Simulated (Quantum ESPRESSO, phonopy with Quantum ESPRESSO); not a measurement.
# Grüneisen parameters and expansion of CaF2 (Fm-3m), part 6 of 8

Wanted: mode Grüneisen parameters of CaF2 and a free-energy fit over volumes.

Experimental results on record:
- heat capacity C_P per formula unit 68.7 J/mol/K near room temperature (given in “High-Throughput Prediction of Finite-Temperature Properties using the Quasi-Harmonic Approximation”, 2016, arXiv:1603.06924)

Quantum ESPRESSO 7.5; DFT LDA, scalar-relativistic, plane waves, GBRV ultrasoft pseudopotentials.

So far. Step 5 (Born charges and dielectric tensor): The Born charges sum to zero within 0.0011 e; the rest is removed before use. Acoustic frequencies in this log differ from zero by the error of the sum rule, which ph.x does not impose. Step 6 (Forces on a displaced cell): At this level the gap is 7.35 eV on the k-mesh of the self-consistent run, which can miss the band edges.

### 8. Phonons, V/V0 1

This step: DFT LDA, scalar-relativistic, plane waves, GBRV ultrasoft pseudopotentials (phonopy with Quantum ESPRESSO 4.10.0 / 7.5).

The job ended after 2.4 min (8 threads of Arm Neoverse V1, shared host; 16 min of CPU time).

Numbers from this step:

* point group: m-3m
* highest frequency: 487.4 cm⁻¹
* Debye temperature from the second moment: 525 K
* lowest frequency on the path: 0 cm⁻¹
* zero-point energy: 0.1507 eV/cell

Phonopy, LO-TO term from ph.x's tensors. Phonon branches along the path, in cm⁻¹:

```tsv
point	branch 1	branch 2	branch 3	branch 4	branch 5	branch 6	branch 7	branch 8	branch 9
Γ	0	0	0	279	279	339	339	339	487
halfway	118	118	212	251	251	268	349	349	460
X	160	198	198	202	202	335	351	351	405
halfway	164	196	208	211	215	326	348	349	401
U	174	189	224	231	251	303	341	346	389
jump to K	174	189	224	231	251	303	341	346	389
halfway	131	131	206	250	299	301	317	347	433
Γ	0	0	0	279	279	339	339	339	487
halfway	106	106	177	281	281	325	325	328	447
L	146	146	276	294	294	302	302	350	354
halfway	171	195	220	249	294	304	305	362	370
W	180	191	214	259	259	300	300	374	376
halfway	168	198	206	219	231	318	336	357	396
X	160	198	198	202	202	335	351	351	405
```

The phonon branches as a text plot (rows in cm⁻¹):

```
    477 |*****                     ********
    457 |     **                 **        *
    437 |       ***             *           *
    416 |          **                        **
    396 |            ******   **               *            *****
    376 |                  ***                  *     ******
    355 |    ********************                ******     *****
    335 |****        *** ***     ************   *            ****
    315 |  **      **   **  *******          **** *****    ****
    294 |    *    *       ***********          **************
    274 |**** **           *****   ************ *****   **
    254 |    *****        * **  ***            *    *********
    234 |       ***      *******                     *      **
    213 |     **   ** ****      *            **       ** ********
    193 |         *********                           ***********
    173 |    *    ***  *******              *       **** ******
    152 |       **   **       ** **             ******         **
    132 |                       *          * ***
    112 |  ** **                 ****       *
     91 |    *                   **      ***
     71 |  **                      **
     51 | *                          *  ***
     30 | *                          *  *
     10 |*                            **
         Γ           X  U|K            Γ         L        W     X
```

Harmonic. Thermo, by row:

```tsv
T (K)	F_vib (meV/atom)	S (J/mol-atom/K)	C_V (J/mol-atom/K)
0	50.22	0	0
50	50.15	0.588	1.91
100	49.08	4	8.98
150	45.77	8.82	14.75
200	39.95	13.58	18.21
250	31.78	17.89	20.27
300	21.5	21.7	21.54
350	9.36	25.09	22.36
400	-4.44	28.11	22.93
450	-19.73	30.84	23.33
500	-36.36	33.31	23.62
550	-54.22	35.58	23.84
600	-73.2	37.66	24.01
650	-93.22	39.59	24.15
700	-114.2	41.38	24.25
750	-136.1	43.06	24.34
800	-158.8	44.63	24.41
850	-182.3	46.11	24.47
900	-206.6	47.51	24.52
950	-231.6	48.84	24.56
1000	-257.2	50.1	24.6
```

Phonopy on the run's constants, 19x19x19 mesh, Gaussian sigma 3.7 cm⁻¹. The modes by wavenumber; read off at these points; values in 1/cm⁻¹/cell:

```tsv
wavenumber (cm⁻¹)	Ca	F
-10.0	0	0
0.0	2.0e-5	2.0e-5
10.0	0	0
20.0	8.6e-5	7.6e-5
30.0	1.3e-4	1.3e-4
40.0	4.0e-4	3.6e-4
50.0	4.7e-4	4.3e-4
60.0	8.4e-4	7.4e-4
70.0	0.00107	9.3e-4
80.0	0.00177	0.00148
90.0	0.00184	0.00151
100.0	0.00318	0.00246
110.0	0.00351	0.00268
120.0	0.00458	0.00320
130.0	0.00737	0.00499
140.0	0.00939	0.00552
150.0	0.0137	0.00747
160.0	0.0151	0.00965
163.6	0.0155	0.0113
170.0	0.0151	0.0138
180.0	0.0152	0.0224
183.2	0.0152	0.0238
190.0	0.0137	0.0204
200.0	0.00937	0.0155
210.0	0.00628	0.0130
220.0	0.00584	0.0150
230.0	0.0102	0.0204
240.0	0.0139	0.0216
250.0	0.0159	0.0252
252.0	0.0159	0.0256
260.0	0.0138	0.0246
270.0	0.0152	0.0237
280.0	0.0149	0.0235
290.0	0.0197	0.0245
294.6	0.0209	0.0227
300.0	0.0170	0.0227
310.0	0.00981	0.0256
320.0	0.00566	0.0240
330.0	0.00334	0.0272
340.0	0.00235	0.0411
347.0	0.00308	0.0503
350.0	0.00325	0.0495
360.0	0.00167	0.0250
370.0	0.00121	0.0127
380.0	0.00198	0.0161
390.0	0.00229	0.0125
400.0	0.00250	0.0105
410.0	0.00261	0.00740
420.0	0.00271	0.00546
430.0	0.00249	0.00422
440.0	0.00231	0.00345
450.0	0.00211	0.00282
460.0	0.00177	0.00219
470.0	0.00138	0.00159
480.0	8.4e-4	9.3e-4
490.0	1.1e-4	1.3e-4
500.0	0	0
```

No LO-TO term. The modes at Γ (shares of kinetic energy by element, %):

```tsv
mode	frequency (cm⁻¹)	symmetry	Ca %	F %
1	0.0	T1u	51	49
2	0.0	T1u	51	49
3	0.0	T1u	51	49
4	278.9	T1u	49	51
5	278.9	T1u	49	51
6	278.9	T1u	49	51
7	339.2	T2g	0	100
8	339.2	T2g	0	100
9	339.2	T2g	0	100
```

Displacements in mode 5 (278.9 cm⁻¹), the largest set to 1:
```
Ca1  0.00 -0.89  0.95
F2   0.00  0.94 -1.00
F3   0.00  0.94 -1.00
```

Displacements in mode 9 (339.2 cm⁻¹), the largest set to 1:
```
Ca1  0.00  0.00  0.00
F2  -0.14 -0.34  1.00
F3   0.14  0.34 -1.00
```

No mode is imaginary beyond numerical noise along the path.

The time given is that of the 2 pw.x runs on displaced cells behind this step.

### 9. Self-consistent run, V/V0 1.015

A tight ground state at this cell gives the energy of this member; its pressure is the stress at this cutoff, which can carry an offset from the finite basis.

This step: DFT LDA, scalar-relativistic, plane waves, GBRV ultrasoft pseudopotentials (Quantum ESPRESSO 7.5).

System of this step: CaF2. It takes space group Fm-3m (No. 225, cubic). The conventional cell has a = 5.353 Å, b = 5.353 Å, c = 5.353 Å, α = 90.00°, β = 90.00°, γ = 90.00°. Ca has 8 F at 2.32 Å nearest. Nearest to F lie 4 Ca at 2.32 Å. Farther neighbours and most contacts between anions are not listed.

Input file scf.in:

```
&control
   calculation = 'scf'
   prefix = 'x'
   outdir = './tmp'
   pseudo_dir = './pseudo'
   tprnfor = .true.
   tstress = .true.
/
&system
   ibrav = 0
   nat = 3
   ntyp = 2
   ecutwfc = 45.0
   ecutrho = 270.0
   occupations = 'fixed'
   nbnd = 14
/
&electrons
   conv_thr = 1.0d-12
   mixing_beta = 0.7
   electron_maxstep = 100
/
ATOMIC_SPECIES
 Ca     40.0780  Ca.upf
 F      18.9984  F.upf
CELL_PARAMETERS angstrom
     0.000000000    2.676279473    2.676279473
     2.676279473    0.000000000    2.676279473
     2.676279473    2.676279473    0.000000000
ATOMIC_POSITIONS crystal
 Ca     0.000000000   0.000000000   0.000000000
 F      0.250000000   0.250000000   0.250000000
 F      0.750000000   0.750000000   0.750000000
K_POINTS automatic
 8 8 8 0 0 0
```

The run is started by

```console
> OMP_NUM_THREADS=1 mpirun -n 8 pw.x -nk 8 -in scf.in > scf.out
```

The program printed:

```text
[banner, memory and clock lines left out]
Program PWSCF v.7.5

     Message from routine setup:
     using ibrav=0 with symmetry is DISCOURAGED, use correct ibrav instead

     G-vector sticks info

     bravais-lattice index     =            0
     lattice parameter (alat)  =       7.1523  a.u.
     unit-cell volume          =     258.7146 (a.u.)^3
     number of atoms/cell      =            3
     number of atomic types    =            2
     number of electrons       =        24.00
[...]
atom    3 type  2   force =     0.00000000   -0.00000000   -0.00000000

     Total force =     0.000000     Total SCF correction =     0.000000

     Computing stress (Cartesian axis) and pressure

          total   stress  (Ry/bohr**3)                   (kbar)     P=      -14.71
[...]
-0.00000000  -0.00010001   0.00000000           -0.00      -14.71        0.00
   0.00000000   0.00000000  -0.00010001            0.00        0.00      -14.71

     XML data file, charge density, pseudopotentials, collected wavefunctions
[key lines of the parts left out:]
!    total energy              =    -172.59418508 Ry
convergence has been achieved in  11 iterations
```

The job ended after 2.4 s (8 MPI ranks; 18 s of CPU time).

At this level the gap is 7.26 eV on the k-mesh of the self-consistent run, which can miss the band edges.

### 10. Born charges and dielectric tensor

In a polar crystal the Born charges and ε∞ give the long-range dipole term that a finite supercell misses. They are those of this k-mesh and were not tested on a denser one; where the gap is small they converge slowly, and the LO modes with them.

Input file ph.in:

```
phonons
&inputph
   prefix = 'x'
   outdir = './tmp'
   fildyn = 'x.dyn'
   tr2_ph = 1.0d-18
   epsil = .true.
/
0.000000000 0.000000000 0.000000000
```

scf.in is that of step 9.

The run is started by

```console
> OMP_NUM_THREADS=1 mpirun -n 8 ph.x -nk 8 -in ph.in > ph.out
```

The program printed:

```text
[banner, memory and clock lines left out]
Program PHONON v.7.5

     ./tmp/x.save/

     IMPORTANT: XC functional enforced from input :
     Exchange-correlation= PZ
                           (   1   1   0   0   0   0   0)
     Any further DFT definition will be discarded
     Please, verify this is what you really want

     G-vector sticks info

     Check: negative core charge=   -0.000002
     Reading collected, re-writing distributed wavefunctions in ./tmp/

     Number and degeneracy of irreps per q-point
       N         xq(1)         xq(2)         xq(3)   N irreps
[...]
freq (    1) =      -0.418894 [THz] =     -13.972811 [cm-1]
     freq (    2) =      -0.418894 [THz] =     -13.972811 [cm-1]
     freq (    3) =      -0.418894 [THz] =     -13.972811 [cm-1]
[...]
freq (    8) =       9.906526 [THz] =     330.446145 [cm-1]
     freq (    9) =       9.906526 [THz] =     330.446145 [cm-1]
 **************************************************************************

     Mode symmetry, O_h (m-3m)  point group:

     freq (   1-   3) =        -14.0  [cm-1]   --> T_1u G_15  G_4- I
     freq (   4-   6) =        267.7  [cm-1]   --> T_1u G_15  G_4- I
     freq (   7-   9) =        330.4  [cm-1]   --> T_2g G_25' G_5+ R
```

Run time: 40 s. Hardware: 8 MPI ranks.

The Born charges sum to zero within 0.0011 e; the rest is removed before use. Acoustic frequencies in this log differ from zero by the error of the sum rule, which ph.x does not impose.

### 11. A displaced supercell

One atom (for the harmonic constants) or a pair of atoms (for the cubic ones) is moved by a few hundredths of an ångström; the forces on all atoms give a column of force constants. The threshold is tight because the forces are small.

System of this step: CaF2. Symmetry: Imm2, No. 44, orthorhombic system. The conventional cell has a = 7.570 Å, b = 10.705 Å, c = 7.570 Å, α = 90.00°, β = 90.00°, γ = 90.00°. Nearest to Ca lie 8 F at 2.30 to 2.33 Å. Nearest to Ca lie 8 F at 2.32 Å. Ca has 8 F at 2.32 Å nearest. F has 4 Ca at 2.30 to 2.32 Å nearest. Farther neighbours and most contacts between anions are not listed.

Input file disp-00001.in:

```
&control
   calculation = 'scf'
   prefix = 'x'
   outdir = './tmp'
   pseudo_dir = './pseudo'
   tprnfor = .true.
   disk_io = 'none'
/
&system
   ibrav = 0
   nat = 24
   ntyp = 2
   ecutwfc = 45.0
   ecutrho = 270.0
   occupations = 'fixed'
   nbnd = 98
/
&electrons
   conv_thr = 1.0d-11
   mixing_beta = 0.7
   electron_maxstep = 100
/
ATOMIC_SPECIES
 Ca     40.0780  Ca.upf
 F      18.9984  F.upf
CELL_PARAMETERS angstrom
     0.000000000    5.352558947    5.352558947
     5.352558947    0.000000000    5.352558947
     5.352558947    5.352558947    0.000000000
ATOMIC_POSITIONS crystal
 Ca     0.002642126   0.000000000   0.000000000
 Ca     0.500000000   0.000000000   0.000000000
 Ca     0.000000000   0.500000000   0.000000000
 Ca     0.500000000   0.500000000   0.000000000
 Ca     0.000000000   0.000000000   0.500000000
 Ca     0.500000000   0.000000000   0.500000000
 Ca     0.000000000   0.500000000   0.500000000
 Ca     0.500000000   0.500000000   0.500000000
 F      0.125000000   0.125000000   0.125000000
 F      0.625000000   0.125000000   0.125000000
 F      0.125000000   0.625000000   0.125000000
 F      0.625000000   0.625000000   0.125000000
 F      0.125000000   0.125000000   0.625000000
 F      0.625000000   0.125000000   0.625000000
 F      0.125000000   0.625000000   0.625000000
 F      0.625000000   0.625000000   0.625000000
 F      0.375000000   0.375000000   0.375000000
 F      0.875000000   0.375000000   0.375000000
 F      0.375000000   0.875000000   0.375000000
 F      0.875000000   0.875000000   0.375000000
 F      0.375000000   0.375000000   0.875000000
 F      0.875000000   0.375000000   0.875000000
 F      0.375000000   0.875000000   0.875000000
 F      0.875000000   0.875000000   0.875000000
K_POINTS automatic
 3 3 3 0 0 0
```

The run is started by

```console
> OMP_NUM_THREADS=1 mpirun -n 4 pw.x -nk 4 -in disp-00001.in > disp-00001.out
```

The program printed:

```text
[banner, memory and clock lines left out]
Program PWSCF v.7.5

     Message from routine setup:
     using ibrav=0 with symmetry is DISCOURAGED, use correct ibrav instead

     G-vector sticks info

     bravais-lattice index     =            0
     lattice parameter (alat)  =      14.3046  a.u.
     unit-cell volume          =    2069.7170 (a.u.)^3
     number of atoms/cell      =           24
     number of atomic types    =            2
     number of electrons       =       192.00
[...]
atom    1 type  1   force =    -0.00000000   -0.00471215   -0.00471215
     atom    2 type  1   force =    -0.00000000    0.00161314    0.00161314
     atom    3 type  1   force =     0.00087282   -0.00057284    0.00074016
[...]
atom   23 type  2   force =    -0.00025230    0.00059698    0.00059698
     atom   24 type  2   force =     0.00015885    0.00050079    0.00050079

     Total force =     0.007756     Total SCF correction =     0.000001
     Message from routine punch:
     Nothing written, as per user request (disk_io='none')
[key lines of the parts left out:]
!    total energy              =   -1380.75339261 Ry
convergence has been achieved in  14 iterations
```

Elapsed: 1.7 min, on 4 MPI ranks.

### 12. Phonons, V/V0 1.015

This step: DFT LDA, scalar-relativistic, plane waves, GBRV ultrasoft pseudopotentials (phonopy with Quantum ESPRESSO 4.10.0 / 7.5).

Run time: 2.3 min. Hardware: 8 threads.

Phonopy, LO-TO term from ph.x's tensors. Phonon branches along the path, in cm⁻¹:

```tsv
point	branch 1	branch 2	branch 3	branch 4	branch 5	branch 6	branch 7	branch 8	branch 9
Γ	0	0	0	268	268	331	331	331	479
halfway	115	115	208	242	242	260	339	339	452
X	151	194	194	195	195	329	341	341	398
halfway	156	193	200	203	211	320	338	340	393
U	166	186	216	224	245	296	331	338	381
jump to K	166	186	216	224	245	296	331	338	381
halfway	128	130	200	242	290	291	307	339	426
Γ	0	0	0	268	268	331	331	331	479
halfway	104	104	171	271	271	317	317	321	439
L	145	145	265	286	286	292	292	342	351
halfway	168	192	212	241	284	294	298	355	362
W	172	183	209	257	257	289	289	365	368
halfway	160	190	202	215	223	311	326	348	388
X	151	194	194	195	195	329	341	341	398
```

The phonon branches as a text plot (rows in cm⁻¹):

```
    469 |*****                     ********
    449 |     **                 **        *
    429 |       ***             *           *
    409 |          **                        **
    389 |            ******   **               *             ****
    369 |                  ***                  *     *******
    349 |       ********   *****                 *******    *****
    329 |*******     *******    *************   *            ****
    309 |  **      **   **  *******         ****    **      ***
    289 |    *    *       *   *****             *************
    269 |**** **           *****   ************* ****   **
    250 |    *****        * **  *****           * ***********
    230 |       ***      *******               *     *      **
    210 |     **   **  ****     *            **       *  *******
    190 |         *  ******                           ***********
    170 |    *    ***    *****              *       **** ****
    150 |            ****     ** **             ******       ****
    130 |       **              *          * ***
    110 |  ** **                 ****       *
     90 |    *                   **      ***
     70 |                          **
     50 | ***                        *  ***
     30 | *                          *  *
     10 |*                            **
         Γ           X  U|K            Γ         L        W     X
```

No mode is imaginary beyond numerical noise along the path. The highest zone-centre mode (no LO–TO term) moved by -2.4 % for a volume change of +1.5 %.

The time given is that of the 2 pw.x runs on displaced cells behind this step.

### 13. Ground state at this cell, V/V0 0.985

A tight ground state at this cell gives the energy of this member; its pressure is the stress at this cutoff, which can carry an offset from the finite basis.

This step: DFT LDA, scalar-relativistic, plane waves, GBRV ultrasoft pseudopotentials (Quantum ESPRESSO 7.5).

System of this step: CaF2. Symmetry: Fm-3m, No. 225, cubic system. Conventional cell: a = 5.299 Å, b = 5.299 Å, c = 5.299 Å, α = 90.00°, β = 90.00°, γ = 90.00°. Nearest to Ca lie 8 F at 2.29 Å. F has 4 Ca at 2.29 Å nearest. Farther neighbours and most contacts between anions are not listed.

scf.in, as its differences from that of step 10:

```diff
@@ -26,5 +26,5 @@
 CELL_PARAMETERS angstrom
-     0.000000000    2.676279473    2.676279473
-     2.676279473    0.000000000    2.676279473
-     2.676279473    2.676279473    0.000000000
+     0.000000000    2.649648060    2.649648060
+     2.649648060    0.000000000    2.649648060
+     2.649648060    2.649648060    0.000000000
 ATOMIC_POSITIONS crystal
```

The run is started by

```console
> OMP_NUM_THREADS=1 mpirun -n 8 pw.x -nk 8 -in scf.in > scf.out
```

The program printed:

```text
[banner, memory and clock lines left out]
Program PWSCF v.7.5

     Message from routine setup:
     using ibrav=0 with symmetry is DISCOURAGED, use correct ibrav instead

     G-vector sticks info

     bravais-lattice index     =            0
     lattice parameter (alat)  =       7.0811  a.u.
     unit-cell volume          =     251.0679 (a.u.)^3
     number of atoms/cell      =            3
     number of atomic types    =            2
     number of electrons       =        24.00
[...]
atom    3 type  2   force =     0.00000000    0.00000000   -0.00000000

     Total force =     0.000000     Total SCF correction =     0.000000

     Computing stress (Cartesian axis) and pressure

          total   stress  (Ry/bohr**3)                   (kbar)     P=       15.80
[...]
0.00000000   0.00010743   0.00000000            0.00       15.80        0.00
   0.00000000   0.00000000   0.00010743            0.00        0.00       15.80

     XML data file, charge density, pseudopotentials, collected wavefunctions
[key lines of the parts left out:]
!    total energy              =    -172.59415699 Ry
convergence has been achieved in  12 iterations
```

Elapsed: 2.5 s, on 8 MPI ranks; 19 s of CPU time.

The run ends at a pressure of 1.58 GPa.

### 14. Born charges and dielectric tensor

In a polar crystal the Born charges and ε∞ give the long-range dipole term that a finite supercell misses. They are those of this k-mesh and were not tested on a denser one; where the gap is small they converge slowly, and the LO modes with them.

ph.in is that of step 10.

scf.in is that of step 13.

The run is started by

```console
> OMP_NUM_THREADS=1 mpirun -n 8 ph.x -nk 8 -in ph.in > ph.out
```

The program printed:

```text
[banner, memory and clock lines left out]
Program PHONON v.7.5

     ./tmp/x.save/

     IMPORTANT: XC functional enforced from input :
     Exchange-correlation= PZ
                           (   1   1   0   0   0   0   0)
     Any further DFT definition will be discarded
     Please, verify this is what you really want

     G-vector sticks info

     Check: negative core charge=   -0.000002
     Reading collected, re-writing distributed wavefunctions in ./tmp/

     Number and degeneracy of irreps per q-point
       N         xq(1)         xq(2)         xq(3)   N irreps
[...]
freq (    1) =      -0.321785 [THz] =     -10.733588 [cm-1]
     freq (    2) =      -0.321785 [THz] =     -10.733588 [cm-1]
     freq (    3) =      -0.321785 [THz] =     -10.733588 [cm-1]
[...]
freq (    8) =      10.413074 [THz] =     347.342777 [cm-1]
     freq (    9) =      10.413074 [THz] =     347.342777 [cm-1]
 **************************************************************************

     Mode symmetry, O_h (m-3m)  point group:

     freq (   1-   3) =        -10.7  [cm-1]   --> T_1u G_15  G_4- I
     freq (   4-   6) =        289.4  [cm-1]   --> T_1u G_15  G_4- I
     freq (   7-   9) =        347.3  [cm-1]   --> T_2g G_25' G_5+ R
```

It took 39 s on 8 MPI ranks.

ε∞:

```
2.37 0.00 0.00
0.00 2.37 0.00
0.00 0.00 2.37
```

The Born charges sum to zero within 0.0011 e; the rest is removed before use. Acoustic frequencies in this log differ from zero by the error of the sum rule, which ph.x does not impose.

(Part 6 of 8 ends here.)

[Logs are printed without paths, hosts, clocks, repeated set-up lines and the standing remarks that a program may print on its own settings, such as how far it seeks lower states.]

[Hosts, paths, dates, database ids (printed as entryN), source tags and the programs' standing remarks are cut or masked in the printed files.]

[A step with changed settings may run another functional than the one named; its input shows which.]

[Of the runs on displaced cells, only some may be shown.]
